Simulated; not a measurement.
# Bands by layer and vacuum level of bilayer SnO, part 3 of 4

Aim: the bands that angle-resolved photoemission would see on bilayer SnO, and the vacuum level. Spin–orbit coupling is left out of the bands unless a step names it.

DFT, LDA, plane-wave PAW, default files, scalar-relativistic.

So far, gap on the k-mesh (eV): step 2 (the crystal that the slab is cut from) 0.141.

## (4) Bands by layer (continued)

A(k,E), top over k along the path and E. Zero: valence-band maximum.

Ten even steps from '_' (0.02 eV⁻¹) to '@' (3.15 eV⁻¹), each cell a mean:
```
______......==++--..--::--::==::____----..____..::..________
......::==##++--::..__________::==++--..__________::--::....
--------::__..==--..____..____::--..____..::::..______::----
==--::______::..--==--::__..--======::..________..::----====
____....::--::....::----------::....----::....::..__________
______....____________..::..__________..::--::::::::..______
____..______________________________________________....____
....____________________________________________________....
__________________............______________________________
____________________________________________________________
__________....____________________....______________________
======----::......::::......::::..::::======================
%%##++==--::::::________________::::..__..::::::::::::--##%%
::==**========++++**++======--::______....________..**%%==::
______==::..______..==##%%%%##**++::..__________--##--______
________--::..::==++==--------==++++--________++**__________
__________--++--::....______......--==++--::%%--____________
____....::----==__..__________....__..++@@@@::______________
**++==--..____..++::..______....::==++++++++**==========++**
..........::..::::==**############**--::____..--------::....
________....--==--====--::::::::::::--..____________________
__________..::....____________________----::________________
```
Columns: k along the path (Å⁻¹) from 0 to 2.88; rows upwards: E (eV) from -7.40 to 4.77.

A(k,E), middle over k along the path and E. Zero: valence-band maximum.

Ten even steps from '_' (0.01 eV⁻¹) to '@' (1.96 eV⁻¹), each cell a mean:
```
____::--::__....____....--::....__::**::______--**..________
____....--++--::....__________::####==--::..______----..____
....::::..____::::::--++%%**++**--..__::++##%%##..____......
......______..::**%%%%**--++==::....::::______::##++--::....
______..--==####====--::::::==--::::..__________....________
______--==++..________......__....______________::++--______
__..**++--__________________________________________++##..__
@@%%--________________________________________________::%%@@
________________..------::------____________________________
____________..==--____________..==::________________________
________..----..__________________::==______________________
::::::----..........................::++::::::::::......::::
++****==--::....__________________..__..==******##%%%%%%**++
%%##**++::........::..........________::::......__..--++**%%
______..--::________..------::::::::::..________..::..______
________....::::--==----::--::----::..________::::__________
__________..----::__..______..____----::....--..____________
__......::--::..__..__________..______--====..______________
##**++--..______--..________..__..::::--====++==--====++**##
..::::::..........----============--::..____..====++==--::..
______..::::::::::::::..........::::--..____________________
__________..::::______________________::::__________________
```
Columns: k along the path (Å⁻¹) from 0 to 2.88; rows upwards: E (eV) from -7.40 to 4.77.

Peaks of A(k,E) at the labelled points: for each region the eleven nearest the zero at most, each over 6 % of that point's highest, and the highest may be left out; weight and spread sum the levels within three half widths or 0.3 eV, so near peaks share levels. Peaks of the spectral function, the first 40 of 75 rows:

| point | weight on | E (eV) | A (1/eV) | weight near the peak | rms spread of levels (eV) |
| --- | --- | --- | --- | --- | --- |
| M | total | -5.7 | 8.299 | 2 | 0 |
| M | total | -5.32 | 8.326 | 2 | 0 |
| M | total | -2.32 | 17.68 | 6 | 0.07 |
| M | total | -1.58 | 8.121 | 2 | 0 |
| M | total | 0.58 | 8.007 | 2 | 0 |
| M | total | 2.78 | 8.047 | 2 | 0 |
| M | total | 3.68 | 8.015 | 2 | 0 |
| M | top | -5.7 | 2.967 | 0.712 | 0 |
| M | top | -5.32 | 3.31 | 0.799 | 0 |
| M | top | -2.32 | 7.948 | 2.246 | 0.052 |
| M | top | -1.58 | 3.561 | 0.88 | 0 |
| M | top | 0.58 | 1.425 | 0.353 | 0 |
| M | top | 2.78 | 3.539 | 0.881 | 0 |
| M | top | 3.68 | 3.496 | 0.873 | 0 |
| M | middle | -5.7 | 2.644 | 0.644 | 0 |
| M | middle | -5.32 | 2.016 | 0.477 | 0 |
| M | middle | -2.46 | 5.663 | 1.582 | 0.049 |
| M | middle | -1.58 | 1.057 | 0.253 | 0 |
| M | middle | 0.58 | 5.229 | 1.312 | 0 |
| M | middle | 2.78 | 1.002 | 0.247 | 0 |
| M | middle | 3.68 | 1.084 | 0.268 | 0 |
| Γ | total | -3.74 | 4.83 | 2 | 0.126 |
| Γ | total | -3.46 | 7.941 | 3 | 0.133 |
| Γ | total | -3.02 | 16.19 | 4 | 0.005 |
| Γ | total | -1.58 | 4.034 | 1 | 0 |
| Γ | total | -0.02 | 4.021 | 1 | 0 |
| Γ | total | 2 | 6.616 | 2 | 0.038 |
| Γ | total | 2.5 | 4.269 | 1 | 0 |
| Γ | total | 3.26 | 8.017 | 2 | 0 |
| Γ | total | 4.44 | 5.331 | 3 | 0.121 |
| Γ | total | 4.56 | 5.806 | 3 | 0.121 |
| Γ | total | 4.72 | 5.173 | 3 | 0.121 |
| Γ | top | -5.88 | 1.608 | 0.33 | 0 |
| Γ | top | -3.74 | 1.829 | 0.785 | 0.126 |
| Γ | top | -3.46 | 3.356 | 1.209 | 0.13 |
| Γ | top | -3.02 | 7.642 | 1.894 | 0.005 |
| Γ | top | -1.58 | 1.645 | 0.407 | 0 |
| Γ | top | -0.02 | 1.288 | 0.319 | 0 |
| Γ | top | 2 | 2.809 | 0.854 | 0.038 |
| Γ | top | 2.5 | 1.731 | 0.411 | 0 |

The DOS has structure finer than the step of the table below, so its rows give means over 1 eV, whole bins alone (the curve runs from -23.6 to 4.57 eV). Peaks (eV: height): total -21.2: 105; O 2p -5.9: 5.65, -5.4: 5.43, -3.1: 4.52, -2.6: 4.86; Sn 5s -8.9: 1.92, -8.5: 1.92, -2.2: 1.70, -1.4: 2.63; Sn 5p -1.4: 3.05, 2.2: 4.18, 2.8: 3.80, 4.2: 3.31; O 2s -21.7: 3.16, -18.3: 3.35, -17.9: 4.18, -17.4: 2.64.

DOS against E, zero at the valence-band maximum; means over each step; values in states/eV/cell:

| E (eV) | total | O 2p | Sn 5s | Sn 5p | O 2s | Sn 4d |
| --- | --- | --- | --- | --- | --- | --- |
| -23 | 0 | 0 | 0 | 0 | 0 | 0 |
| -22 | 6.62 | 0.00528 | 0.0283 | 0.125 | 0.853 | 5.60 |
| -21 | 33.4 | 0.152 | 0.0233 | 0.0529 | 0.173 | 33.0 |
| -20 | 0.931 | 0.00488 | 0.122 | 0.144 | 0.543 | 0.114 |
| -19 | 2.09 | 0.0181 | 0.148 | 0.323 | 1.26 | 0.344 |
| -18 | 3.89 | 0.0193 | 0.0693 | 0.450 | 2.72 | 0.624 |
| -17 | 1.08 | 0.00253 | 0.00264 | 0.0384 | 0.883 | 0.153 |
| -16 | 0 | 0 | 0 | 0 | 0 | 0 |
| -15 | 0 | 0 | 0 | 0 | 0 | 0 |
| -14 | 0 | 0 | 0 | 0 | 0 | 0 |
| -13 | 0 | 0 | 0 | 0 | 0 | 0 |
| -12 | 0 | 0 | 0 | 0 | 0 | 0 |
| -11 | 0 | 0 | 0 | 0 | 0 | 0 |
| -10 | 0.00544 | 0.00204 | 0.00264 | 7.0e-4 | 2.4e-5 | 0 |
| -9 | 2.77 | 1.34 | 1.23 | 0.152 | 0.0332 | 0.0113 |
| -8 | 2.83 | 1.39 | 1.24 | 0.0800 | 0.106 | 0.00883 |
| -7 | 2.11 | 1.12 | 0.525 | 0.321 | 0.117 | 0.0109 |
| -6 | 4.96 | 3.26 | 0.478 | 1.02 | 0.127 | 0.0356 |
| -5 | 4.31 | 3.32 | 0.107 | 0.734 | 0.0764 | 0.0302 |
| -4 | 3.83 | 3.04 | 0.132 | 0.524 | 0.0666 | 0.0267 |
| -3 | 4.53 | 3.63 | 0.251 | 0.540 | 0.0442 | 0.0224 |
| -2 | 4.22 | 1.73 | 1.25 | 1.17 | 0.0184 | 0.00802 |
| -1 | 2.02 | 0.727 | 0.611 | 0.645 | 0.00691 | 0.00263 |
| 0 | 0.425 | 0.146 | 0.180 | 0.0765 | 0.00765 | 7.7e-4 |
| 1 | 0.452 | 0.0439 | 0.0198 | 0.309 | 0.0493 | 0.00109 |
| 2 | 3.33 | 0.428 | 0.247 | 2.14 | 0.271 | 0.00477 |
| 3 | 3.68 | 0.535 | 0.395 | 2.28 | 0.186 | 0.00523 |
| 4 | 4.34 | 0.662 | 0.370 | 2.69 | 0.134 | 0.00495 |

Simulated valence spectra by photon energy, shown to 13 eV, since a deeper line would dwarf them at some energies; the 100 % can be that line's tail at the edge; this run's widths, added to any smearing of the DOS itself: Gaussian 0.3 eV, Lorentzian 0.1 eV plus 0.05 an eV of depth. The intensity by binding energy, zero at the valence-band maximum; values in % of the maximum within 13 eV:

| binding energy (eV) | 21.2 eV | 60 eV | 100 eV | 1486.7 eV | 5414.7 eV |
| --- | --- | --- | --- | --- | --- |
| -1.0 | 1.21 | 3.08 | 1.71 | 3.55 | 1.57 |
| -0.5 | 1.84 | 3.76 | 2.37 | 4.46 | 2.46 |
| 0.0 | 8.23 | 9.93 | 9.05 | 15.1 | 14.7 |
| 0.5 | 11.1 | 11.9 | 10.9 | 19.2 | 18.9 |
| 1.0 | 14.3 | 14.5 | 13.8 | 21.5 | 19.9 |
| 1.5 | 70.5 | 62.0 | 65.9 | 97.9 | 97.9 |
| 2.0 | 45.0 | 42.4 | 43.6 | 57.6 | 56.7 |
| 2.5 | 92.9 | 91.2 | 92.0 | 53.1 | 45.5 |
| 3.0 | 99.8 | 99.8 | 99.8 | 36.5 | 23.9 |
| 3.5 | 85.2 | 85.9 | 85.3 | 33.5 | 20.5 |
| 4.0 | 86.8 | 88.3 | 87.3 | 33.1 | 18.2 |
| 4.5 | 77.6 | 79.7 | 78.5 | 32.1 | 17.8 |
| 5.0 | 82.7 | 83.7 | 82.5 | 36.2 | 21.2 |
| 5.5 | 95.3 | 95.3 | 94.5 | 47.5 | 30.8 |
| 6.0 | 92.5 | 93.8 | 93.4 | 59.0 | 42.6 |
| 6.5 | 65.1 | 68.2 | 67.1 | 48.6 | 35.7 |
| 7.0 | 36.8 | 43.4 | 42.9 | 43.1 | 35.3 |
| 7.5 | 27.3 | 35.1 | 34.4 | 41.0 | 35.9 |
| 8.0 | 36.7 | 46.1 | 46.1 | 56.4 | 54.2 |
| 8.5 | 40.7 | 50.3 | 49.8 | 61.6 | 61.3 |
| 9.0 | 33.0 | 41.8 | 39.7 | 52.2 | 51.2 |
| 9.5 | 13.0 | 20.8 | 16.7 | 26.6 | 21.6 |
| 10.0 | 4.82 | 12.8 | 7.59 | 16.4 | 9.11 |
| 10.5 | 2.70 | 11.3 | 5.38 | 14.6 | 6.24 |
| 11.0 | 1.81 | 11.2 | 4.64 | 14.7 | 5.33 |
| 11.5 | - | 11.8 | 4.40 | 15.5 | 5.09 |
| 12.0 | - | 12.7 | 4.43 | 16.9 | 5.16 |
| 12.5 | - | 13.9 | 4.65 | 18.6 | 5.46 |

Maxima picked by a test of local sharpness, so broad peaks and shoulders can be missing; peaks within 0.45 eV of a curve's cut are left out. Valence peaks, by row, the first 40 of 50 rows:

| photon energy (eV) | binding energy (eV) | height (% of the maximum within 13 eV) | main shell | its share (%) |
| --- | --- | --- | --- | --- |
| 21.2 | 8.453 | 40.78 | O 2p | 97.18 |
| 21.2 | 5.853 | 95.47 | O 2p | 90.18 |
| 21.2 | 5.403 | 96.87 | O 2p | 91.2 |
| 21.2 | 4.803 | 83.58 | O 2p | 93 |
| 21.2 | 3.803 | 89.33 | O 2p | 93.43 |
| 21.2 | 3.003 | 100 | O 2p | 94.55 |
| 21.2 | 2.753 | 99.67 | O 2p | 94.37 |
| 21.2 | 1.503 | 72.01 | O 2p | 74.16 |
| 21.2 | 0.603 | 11.84 | O 2p | 80.75 |
| 21.2 | 0.05296 | 8.729 | O 2p | 88.02 |
| 60 | 21.2 | 2385 | Sn 4d | 99.61 |
| 60 | 8.453 | 50.46 | O 2p | 77 |
| 60 | 5.853 | 96.47 | O 2p | 87.49 |
| 60 | 5.403 | 96.7 | O 2p | 89.57 |
| 60 | 4.753 | 85.15 | O 2p | 89.53 |
| 60 | 3.803 | 90.14 | O 2p | 90.77 |
| 60 | 3.003 | 100 | O 2p | 92.69 |
| 60 | 2.753 | 99.51 | O 2p | 92.65 |
| 60 | 1.503 | 63.31 | O 2p | 82.7 |
| 60 | 0.603 | 12.44 | O 2p | 75.36 |
| 60 | 0.05296 | 10.4 | O 2p | 72.48 |
| 100 | 21.2 | 558.8 | Sn 4d | 96.99 |
| 100 | 18.25 | 86.4 | O 2s | 58.25 |
| 100 | 8.453 | 50.03 | O 2p | 80.29 |
| 100 | 5.853 | 96.21 | O 2p | 90.71 |
| 100 | 5.403 | 95.7 | O 2p | 93.58 |
| 100 | 4.753 | 83.95 | O 2p | 93.89 |
| 100 | 3.803 | 89.43 | O 2p | 94.6 |
| 100 | 3.003 | 100 | O 2p | 95.84 |
| 100 | 2.753 | 99.79 | O 2p | 95.53 |
| 100 | 1.503 | 67.32 | O 2p | 80.42 |
| 100 | 0.603 | 11.5 | O 2p | 84.29 |
| 100 | 0.05296 | 9.541 | O 2p | 81.66 |
| 1487 | 21.2 | 3095 | Sn 4d | 99.07 |
| 1487 | 8.453 | 61.73 | Sn 5s | 69.72 |
| 1487 | 5.953 | 59.8 | Sn 5p | 30.09 |
| 1487 | 3.753 | 35.84 | Sn 5p | 31.86 |
| 1487 | 2.253 | 65.12 | Sn 5s | 52.43 |
| 1487 | 1.503 | 100 | Sn 5s | 57.78 |
| 1487 | 0.603 | 20.28 | Sn 5s | 55.1 |

The planar mean, electrostatic potential oscillates, so the rows of the table below give means over windows of 1 Å about each position, cut where the curve ends. Its maxima inside the range that stand out by 2 % of the span (Å: eV): 7.7: -0.688, 9.9: -0.677, 11.1: 0.123, 12.2: -0.677, 14.5: -0.688. Its minima: 7.1: -2.05, 8.9: -8.80, 10.5: -2.26, 11.7: -2.26, 13.3: -8.80, 15.1: -2.05.

From the valence-band maximum. Planar mean, electrostatic potential against z; means over each step:

z (Å), planar mean, electrostatic potential (eV) and a bar from the least value:
```
        0       4.63 ##############################
        1       4.63 ##############################
        2       4.63 ##############################
        3       4.63 ##############################
        4       4.63 ##############################
        5       4.57 ##############################
        6       3.76 ############################
        7      -0.72 ################
        8      -3.13 ##########
        9      -7.26 
       10      -1.49 ###############
       11      -0.99 ################
       12      -1.43 ###############
       13      -6.51 ##
       14      -4.10 ########
       15      -1.07 ################
       16       3.41 ###########################
       17       4.54 ##############################
       18       4.63 ##############################
       19       4.63 ##############################
       20       4.63 ##############################
       21       4.63 ##############################
```

The intensity has structure finer than the step of the table below, so its rows give means over 1 eV, whole bins alone (the curve runs from -23.6 to 1.47 eV). Peaks (eV: height): O K -2.9: 99.9; O K, E along x -2.8: 134; O K, E along y -2.8: 134; O K, E along z -5.4: 139, -1.5: 88.5.

Shapes are the site's partial DOS without matrix elements, which overweights lines from ligand s bands. Intensity against emission energy less the core level's binding energy, zero at the valence-band maximum; means over each step; values in % of the unpolarised maximum:

| emission energy less the core level's binding energy (eV) | O K | O K, E along x | O K, E along y | O K, E along z |
| --- | --- | --- | --- | --- |
| -23 | 0.417 | 0.441 | 0.441 | 0.368 |
| -22 | 1.22 | 1.30 | 1.30 | 1.07 |
| -21 | 1.97 | 2.09 | 2.09 | 1.72 |
| -20 | 0.910 | 1.03 | 1.03 | 0.679 |
| -19 | 0.756 | 0.948 | 0.948 | 0.372 |
| -18 | 0.689 | 0.869 | 0.869 | 0.328 |
| -17 | 0.490 | 0.567 | 0.567 | 0.336 |
| -16 | 0.438 | 0.468 | 0.468 | 0.379 |
| -15 | 0.500 | 0.521 | 0.521 | 0.458 |
| -14 | 0.626 | 0.649 | 0.649 | 0.581 |
| -13 | 0.845 | 0.877 | 0.877 | 0.780 |
| -12 | 1.25 | 1.31 | 1.31 | 1.14 |
| -11 | 2.22 | 2.36 | 2.36 | 1.96 |
| -10 | 6.93 | 7.49 | 7.49 | 5.80 |
| -9 | 31.3 | 35.0 | 35.0 | 23.9 |
| -8 | 37.4 | 40.6 | 40.6 | 31.0 |
| -7 | 41.7 | 45.7 | 45.7 | 33.7 |
| -6 | 83.6 | 73.5 | 73.5 | 104 |
| -5 | 86.3 | 67.3 | 67.3 | 124 |
| -4 | 86.0 | 84.2 | 84.2 | 89.7 |
| -3 | 95.4 | 124 | 124 | 38.2 |
| -2 | 56.1 | 58.4 | 58.4 | 51.5 |
| -1 | 22.9 | 13.2 | 13.2 | 42.3 |
| 0 | 6.60 | 4.19 | 4.19 | 11.4 |

Shapes are the site's partial DOS without matrix elements, which overweights lines from ligand s bands. Emission peaks, by row:

| line | energy (eV) | height (%) |
| --- | --- | --- |
| O K | -8.453 | 41.84 |
| O K | -5.503 | 92.61 |
| O K | -2.903 | 100 |
| O K | -1.553 | 48.15 |
| O K, E along x | -8.553 | 45.87 |
| O K, E along x | -6.003 | 77.36 |
| O K, E along x | -2.853 | 134.2 |
| O K, E along y | -8.553 | 45.87 |
| O K, E along y | -6.003 | 77.36 |
| O K, E along y | -2.853 | 134.2 |
| O K, E along z | -8.253 | 35.84 |
| O K, E along z | -5.403 | 139.3 |
| O K, E along z | -1.503 | 89.28 |

Recipe: projected DOS times atomic cross section and asymmetry factor (linear light, 30° from the polarisation), occupied states only, Fermi edge at 300 K, a Lorentzian width of 0.1 eV growing by 0.05 eV per eV of binding energy, and a resolution of 0.3 eV. Each atom is damped by exp[−depth/(λ cos θ)], θ = 75° from the normal, λ from the universal curve. Curves are cut 10 eV under the photon energy, above any shell that the free atom's threshold puts out of reach, or at the lower edge of the window: 11.2 eV at 21.2 eV, 23.7 eV at 60 eV, 23.7 eV at 100 eV, 23.7 eV at 1486.7 eV and 23.7 eV at 5414.7 eV. Matrix elements of the solid and inelastic losses aren't modelled, nor non-dipole terms, which matter above 3 keV.

How the area divides among the shells (%):

| shell | 21.2 eV | 60 eV | 100 eV | 1486.7 eV | 5414.7 eV |
| --- | --- | --- | --- | --- | --- |
| Sn 5s | 0.0 | 0.3 | 1.6 | 3.0 | 13.4 |
| Sn 5p | 9.0 | 0.1 | 0.2 | 1.7 | 4.7 |
| Sn 4d | 0.0 | 88.6 | 59.5 | 89.8 | 75.1 |
| O 2s | 0.0 | 1.7 | 10.5 | 4.9 | 6.6 |
| O 2p | 91.0 | 9.3 | 28.2 | 0.6 | 0.2 |

Cross sections used, in Mb an electron:

| shell | 21.2 eV | 60 eV | 100 eV | 1486.7 eV | 5414.7 eV |
| --- | --- | --- | --- | --- | --- |
| Sn 5s | 0.0091 | 0.050 | 0.032 | 6.1e-4 | 5.4e-5 |
| Sn 5p | 0.64 | 0.028 | 0.012 | 3.7e-4 | 2.2e-5 |
| Sn 4d | - | 4.0 | 0.20 | 0.0037 | 7.0e-5 |
| O 2s | - | 0.41 | 0.26 | 9.4e-4 | 2.4e-5 |
| O 2p | 2.7 | 0.89 | 0.29 | 6.3e-5 | 4.6e-7 |

Run time: 15 s on 4 threads of Arm Neoverse V1, shared host (SCF, states at listed k-points, fields at the nuclei and DOS, LDA, SnO, 8 atoms, k-mesh 8×8×1, cutoff 420 eV).

(Continued in part 4 of 4.)

[Logs are printed without paths, hosts, clocks, repeated set-up lines and the standing remarks that a program may print on its own settings, such as how far it seeks lower states.]

[Hosts, paths, dates, database ids (printed as entryN), source tags and the programs' standing remarks are cut or masked in the printed files.]

[Maps of the electrostatic potential energy from the program leave out the sawtooth potential of an applied field or a dipole correction, so their vacuum need not be flat; work functions include it.]
